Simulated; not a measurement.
Records of electronic-structure calculations.

### The energy per atom of Mg2Si (Fm-3m)

Symmetry: Fm-3m, No. 225, cubic system. The conventional cell has a = 6.325 Å, b = 6.325 Å, c = 6.325 Å, α = 90.00°, β = 90.00°, γ = 90.00°. Nearest to Mg lie 4 Si at 2.74 Å. Nearest to Si lie 8 Mg at 2.74 Å. Farther neighbours are not listed.

```
Mg Si
1.0
     0.00000    3.16259    3.16259
     3.16259    0.00000    3.16259
     3.16259    3.16259    0.00000
Mg Si
2 1
Direct
  0.25000 0.25000 0.25000
  0.75000 0.75000 0.75000
  0.00000 0.00000 0.00000
```

```
method                                          : plane-wave PAW DFT, PBEsol; relaxation of a reference phase for chemical potentials; PAW set soft_1
program                                         : unnamed code
settings                                        : cutoff 420 eV, 11×11×11 k-mesh, smearing width 0.05 eV, PAW set soft 1
cost                                            : 1 run, 4.7 s in all on 4 threads of Arm Neoverse N1, shared host (the runs of this entry)
formation energy from Mg (hcp) and Si (diamond) : -0.156 eV/atom
volume per atom, start and end                  : 21.23 and 21.09 Å³
cell vectors at the end, lengths                : 4.473, 4.473, 4.473 Å
```

The cell shrank by 0.7 % in volume. The energy per atom is on the program's own zero and has a meaning only in differences between runs alike.

[Logs are printed without paths, hosts, clocks, repeated set-up lines and the standing remarks that a program may print on its own settings, such as how far it seeks lower states.]

[Hosts, paths, dates, database ids (printed as entryN), source tags and the programs' standing remarks are cut or masked in the printed files.]
